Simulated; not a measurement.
# V_Al in AlN (P6_3mc), charge 0, part 2 of 2

Wanted: the geometry of V_Al at charge 0 in AlN (P6_3mc), and the states that it brings. We take a cell of 72 host atoms with 1 Al taken out.

Plane-wave PAW DFT, r2SCAN; relaxation and single points of a defect supercell.

So far: The starting structure; Relaxation, r2SCAN.

## Step 3: Levels and charges at this geometry

Level of this step: plane-wave PAW DFT, r2SCAN; single point of a neutral defect supercell on the structure relaxed with r2SCAN; PAW set soft_1.

The relaxed structure is kept and the sampling changed to a 2×2×2 shifted mesh. This run also reports how far each state near the gap is spread, and the spin density at the nuclei.

The sampling is now a 2×2×2 shifted mesh.

q0_M3.point/input.yaml

```yaml
crystal:
  checkpoint: "../q0_M3.relax.run"
  host: checkpoint
basis:
  ecutwfc: 500
  xc_grid: 2
hamiltonian:
  xc: r2scan
  pseudopotentials: { kind: paw, paw: { folder: soft_1 } }
kpoints:
  mp_grid: { grid: [2, 2, 2], shift: [0.5, 0.5, 0.5] }
magnetization:
  spin_polarized: true
  initial_magnetization: 3
  spin_locking: { lock_magnetization: hard }
scf:
  occupations: { method: fermi_dirac, width: 0.01 }
  max_iter: 100
output:
  forces: true
  eigenvalues: true
  charged_corrections:
    epsilon: [4.49, 4.49, 4.72]
    static_epsilon: [8.15, 8.15, 9.65]
    defect_position: [0.444444, 0.555556, 0.499602]
  eigenstates: { localisation: true }
  populations: true
  efg: {}
checkpoint:
  read: "../q0_M3.relax.run"
  write: "../q0_M3.point.run"
  compress: false
  write_wavefunctions: false
  write_every: 100000
```

Launch:

```
$ dft run input.yaml --threads 4 --pin off --max-ram 15073MiB --backend cpu --events-out ev --progress --plain --runs-dir out
```

Numbers of over 12 decimals in the logs are rounded to 6 here.

Log:

```text
[...]
crystal.checkpoint: the structure is that of <dir>, a `relax` run, at its step 7: its result, under r2scan at a charge of 0 e; 71 atoms read, 0 with a starting moment; crystal.structure_sha256 for this input is
[...]
Crystal: 71 atoms, lattice volume = 748.907 Å³
Basis set: ecut = 500 eV, 18913 PW (Γ), exchange–correlation on 144×144×150 points (8 copies of the dense FFT grid, shifted against one another)
Bands: 215, of which v1, the nominal top of the filled ones, is band 143 counted from 1 (142 counted from 0)
Symmetry: 1 space group operations
[...]
k-points: 4 of 8 (time reversal used)
[...]
Stability of the state it starts from, as read at its close in the collinear treatment: not read, because the mixer in use, unlike msr1, does not test its closes by its own steps (another_mixer); its run was given moments
Starting moments: Σ|m| = 3 μB on 71 of 71 sites; this step starts from the density that it was given
[...]
SCF iter  11: F=-32875.525023 eV  HF=-32875.525023 eV  |F-HF|=2.85e-8  |Δ(HF+E_count)|=   4.31e-7  Δρ=2.92e-6 (↑2.47e-6 ↓2.92e-6)  dr2=9.45e-8  dr2_τ=1.38e-9  dr2_m=4.95e-9  M=3.000 μB ∫|m|=3.346 μB  ethr=3.51e-11  ⟨swp⟩=4.4  Hψ=6578  notcnv=0
SCF 1 converged in 11 iterations: F = -32875.525023 eV  dr2 = 9.45e-8
[...]
this state was not tested for a lower state beside it, because the mixer in use, unlike msr1, does not test its closes by its own steps (another_mixer; see scf.mixing.algorithm and scf.lower_state_search)
SCF converged after 11 iterations
Magnetization: 3.0000 μB (144.0000 up, 141.0000 down)
Absolute magnetization: 3.3509 μB (∫|ρ↑−ρ↓|, with the PAW one-centre terms)
[...]
Per-site moments (μB) at R_I (Å): [(9.108962964765177e-6, 0.777627), (-0.000656564, 0.769623), (0.000302224, 0.772537), [... 68 left out ...]
Free energy (F): -32875.525023 eV
[...]
Internal energy: -32875.525023 eV  (E = F + TS)
E sigma→0 (E₀):  -32875.525023 eV
Fermi energy:    7.441756 (↑ 9.341550, ↓ 7.441756) eV
[...]
--- Forces (eV/Å), atoms counted from 1 ---
  atom   1  Al     0.00994092    -0.01294749    -0.03121746
  atom   2  Al     0.05269848     0.13317185    -0.01659179
  [... 6 atoms left out ...]
  atom   9  Al    -0.01602276    -0.03269715     0.07137400
  [... 1 atom left out ...]
  atom  11  N      0.00528138    -0.05165829     0.04250144
  [... 1 atom left out ...]
  atom  13  Al    -0.05917860    -0.05920152    -0.02014300
  [... 19 atoms left out ...]
  atom  33  Al     0.01768290    -0.00835083    -0.08813530
  atom  34  N      0.09124691    -0.05161632     0.02052586
  [... 1 atom left out ...]
  atom  36  Al     0.11674698    -0.06422544    -0.00433317
  [... 2 atoms left out ...]
  atom  39  N     -0.03682015     0.03228366     0.08040795
  atom  40  Al     0.02102194     0.01926356     0.05595020
  [... 1 atom left out ...]
  atom  42  N      0.04109071     0.01837225     0.03588967
  [... 1 atom left out ...]
  atom  44  Al     0.02042275     0.07825740    -0.03245505
  [... 27 atoms left out ...]
  max |Σ_I F_I| component: 1.06e-2 eV/Å
--- PAW observables at the nuclei: V_zz in 10²¹ V/m², potentials from the cell's mean, atoms counted from 1 ---
  [... 16 lines on atoms farther from the defect left out ...]
  atom   9  Al V_zz =    +0.866462   η = 0.8836   by run symmetry: allowed
            electrostatic potential = -1230.639723 V   contact ρ = 10108.206752 e/Å³   contact ρ_s (e/Å³): all electrons -0.139012, valence -0.133951
  [... 2 lines on atoms farther from the defect left out ...]
  atom  11  N  V_zz =    +8.784792   η = 0.0351   by run symmetry: allowed
[...]
atom  13  Al V_zz =    +1.175393   η = 0.5424   by run symmetry: allowed
[...]
atom  33  Al V_zz =    -0.752158   η = 0.4823   by run symmetry: allowed
[...]
atom  34  N  V_zz =    +7.830636   η = 0.0398   by run symmetry: allowed
[...]
atom  36  Al V_zz =    +1.221666   η = 0.6249   by run symmetry: allowed
[...]
atom  39  N  V_zz =    +7.122132   η = 0.0046   by run symmetry: allowed
[...]
atom  40  Al V_zz =    +0.843242   η = 0.9129   by run symmetry: allowed
[...]
atom  42  N  V_zz =    +8.743123   η = 0.0355   by run symmetry: allowed
[...]
atom  44  Al V_zz =    +1.159246   η = 0.5421   by run symmetry: allowed
[...]
--- Band table (eV; the first three rows and the last of 8) ---
[...]
[... further k-points left out ...]
--- Löwdin populations: 71 sites ---
  site symbol       q [e]    m [muB]
     0     Al      1.8630    -0.0002
     1     Al      1.8599    -0.0173
  [... 6 atoms left out ...]
     8     Al      1.8588    -0.0156
  [... 1 atom left out ...]
    10      N      5.7886     0.7572
  [... 1 atom left out ...]
    12     Al      1.8609    -0.0181
  [... 19 atoms left out ...]
    32     Al      1.8603    -0.0146
    33      N      5.8236     0.6832
  [... 1 atom left out ...]
    35     Al      1.8610    -0.0189
  [... 2 atoms left out ...]
    38      N      5.8497     0.6219
    39     Al      1.8589    -0.0156
  [... 1 atom left out ...]
    41      N      5.7904     0.7536
  [... 1 atom left out ...]
    43     Al      1.8608    -0.0181
  [... 27 atoms left out ...]
  spilling = 0.008408 (of n_electrons = 285.000000)
```

It took 2.7 min on 4 threads of Arm Neoverse V2, shared host; peak memory 4.5 GiB; 11 min of CPU time.

Reading the cycles: dr2 is the Hartree energy of the density residual (eV), the measure of convergence; HF is the Harris–Foulkes estimate of the energy, which meets the free energy F at convergence.

Under r2SCAN at a 2×2×2 shifted mesh the largest force component on this structure is 0.13 eV/Å, so it isn't at rest in these settings.

States next to the filling edge at the first k-point, on the run's own zero (eigenstates.tsv). The participation number counts the atoms that a state is spread over, of 71; bands count from 0.

| spin | band | energy (eV) | occupation | participation | largest share on | share |
| --- | --- | --- | --- | --- | --- | --- |
| down | 135 | 6.107 | 1.00 | 39.2 | N42 | 0.05 |
| down | 136 | 6.231 | 1.00 | 43.5 | N11 | 0.04 |
| down | 137 | 6.250 | 1.00 | 38.0 | N42 | 0.06 |
| down | 138 | 6.298 | 1.00 | 39.9 | N28 | 0.05 |
| down | 139 | 6.376 | 1.00 | 43.1 | N11 | 0.04 |
| down | 140 | 7.040 | 1.00 | 8.8 | N39 | 0.22 |
| down | 141 | 7.844 | 0.00 | 6.7 | N11 | 0.23 |
| down | 142 | 8.190 | 0.00 | 5.8 | N39 | 0.33 |
| down | 143 | 8.297 | 0.00 | 5.4 | N34 | 0.30 |
| down | 144 | 12.679 | 0.00 | 66.5 | Al18 | 0.02 |
| down | 145 | 12.738 | 0.00 | 62.9 | Al52 | 0.03 |
| up | 138 | 6.059 | 1.00 | 31.2 | N39 | 0.08 |
| up | 139 | 6.120 | 1.00 | 31.0 | N34 | 0.09 |
| up | 140 | 6.245 | 1.00 | 40.6 | N27 | 0.05 |
| up | 141 | 6.277 | 1.00 | 37.2 | N34 | 0.07 |
| up | 142 | 6.313 | 1.00 | 35.3 | N39 | 0.07 |
| up | 143 | 6.425 | 1.00 | 27.4 | N39 | 0.13 |
| up | 144 | 12.658 | 0.00 | 66.9 | Al18 | 0.02 |
| up | 145 | 12.707 | 0.00 | 63.0 | Al29 | 0.03 |
| up | 146 | 12.824 | 0.00 | 66.3 | N4 | 0.02 |
| up | 147 | 12.896 | 0.00 | 60.7 | Al18 | 0.03 |
| up | 148 | 12.981 | 0.00 | 61.9 | Al60 | 0.03 |

Under r2SCAN at the first k-point of a 2×2×2 shifted mesh, the highest filled state is spin down, spread over 9 of 71 atoms, and the lowest empty one, 0.80 eV above it, is spin down, spread over 7 of 71 atoms.

Valence electrons by atom (Löwdin), nearest atoms first, with the excess over far atoms of the same element, which can also hold differences between inequivalent host sites (the log counts sites from 0):

```
atom  distance from the centre (Å)  electrons  excess
 N34                          2.05      5.824  -0.242
 N39                          2.06      5.850  -0.216
 N42                          2.09      5.790  -0.275
 N11                          2.10      5.789  -0.277
Al36                          3.06      1.861  -0.002
Al44                          3.06      1.861  -0.002
Al13                          3.07      1.861  -0.002
Al33                          3.07      1.860  -0.003
```

The largest moments in the atoms' spheres: N11 0.51, N42 0.51, N34 0.46, N39 0.42, N58 0.06, N27 0.06 μB.

Isotropic hyperfine couplings from the contact spin densities (Fermi contact term with core polarisation, no dipolar part), the largest:

```csv
atom,isotope,distance from the centre (Å),contact spin density (e/Å³),A (MHz)
N34,14N,2.05,0.878,14.0
N11,14N,2.10,0.861,13.7
N42,14N,2.09,0.861,13.7
N39,14N,2.06,0.793,12.7
Al10,27Al,3.13,-0.142,-8.2
Al41,27Al,3.12,-0.141,-8.1
Al9,27Al,3.09,-0.139,-8.0
Al40,27Al,3.09,-0.139,-8.0
Al36,27Al,3.06,-0.134,-7.7
Al13,27Al,3.07,-0.133,-7.6
```

From the caveats of place-levels on the r2SCAN run of this state at a 2×2×2 shifted mesh, each cut to its opening words:

- charge 0 (3 μB): flagged: stability check not made

## Step 4: Results

- charge: 0
- total moment: 3.00 μB, locked in the input
- energy gained in the first finished relaxation of this state as set up: 2.50 eV, from the randomly displaced start
- largest displacement from the ideal sites: 0.21 Å
- atoms nearest to the centre: N 2.05, N 2.06, N 2.09, N 2.10, Al 3.06, Al 3.06, Al 3.07, Al 3.07, Al 3.09, Al 3.09, N 3.10, Al 3.11, Al 3.11, Al 3.12 Å
- highest filled state at the first k-point: spin down, spread over 9 of 71 atoms
- lowest empty state at the first k-point: 0.80 eV above it, spin down, spread over 7 of 71 atoms
- largest moment in an atom's sphere: 0.51 μB on N11; 2 others come within a tenth of that
- largest contact hyperfine coupling: 14.0 MHz (14N, N34)

**Reading.** At charge 0 the cell relaxes by 2.50 eV from its start (a figure that depends in part on that start) in its first finished relaxation; after the last one (r2SCAN) atoms stand up to 0.21 Å from the ideal sites; at the first k-point the highest filled state is spread over 9 of 71 atoms and the lowest empty one lies 0.80 eV above it. place-levels (r2SCAN) holds charge 0 at 3 μB (lowest) and 1 μB (0.12 eV over the lowest), and puts (+1/0) at 0.30 eV and (0/−1) at 1.44 eV above the valence top, with a gap of 4.88 eV. The energy fell by 2.501 eV from the randomly displaced start; against the sites as typed, N11 ends farthest off, by 0.21 Å, once the mean shift is taken out. What this leaves open: r2SCAN makes the gap too small and tends to spread out bound carriers; force components of up to 0.13 eV/Å remain in a run at the final settings.

[Logs are printed without paths, hosts, clocks, repeated set-up lines and the standing remarks that a program may print on its own settings, such as how far it seeks lower states.]

[Hosts, paths, dates, database ids (printed as entryN), source tags and the programs' standing remarks are cut or masked in the printed files.]

[A defect's name tells the site on which it was built; relaxed atoms can leave that site.]

[For some hosts the program warned that the k-mesh of the response run may be too coarse for force constants and the static dielectric constant; such warnings are not shown here.]
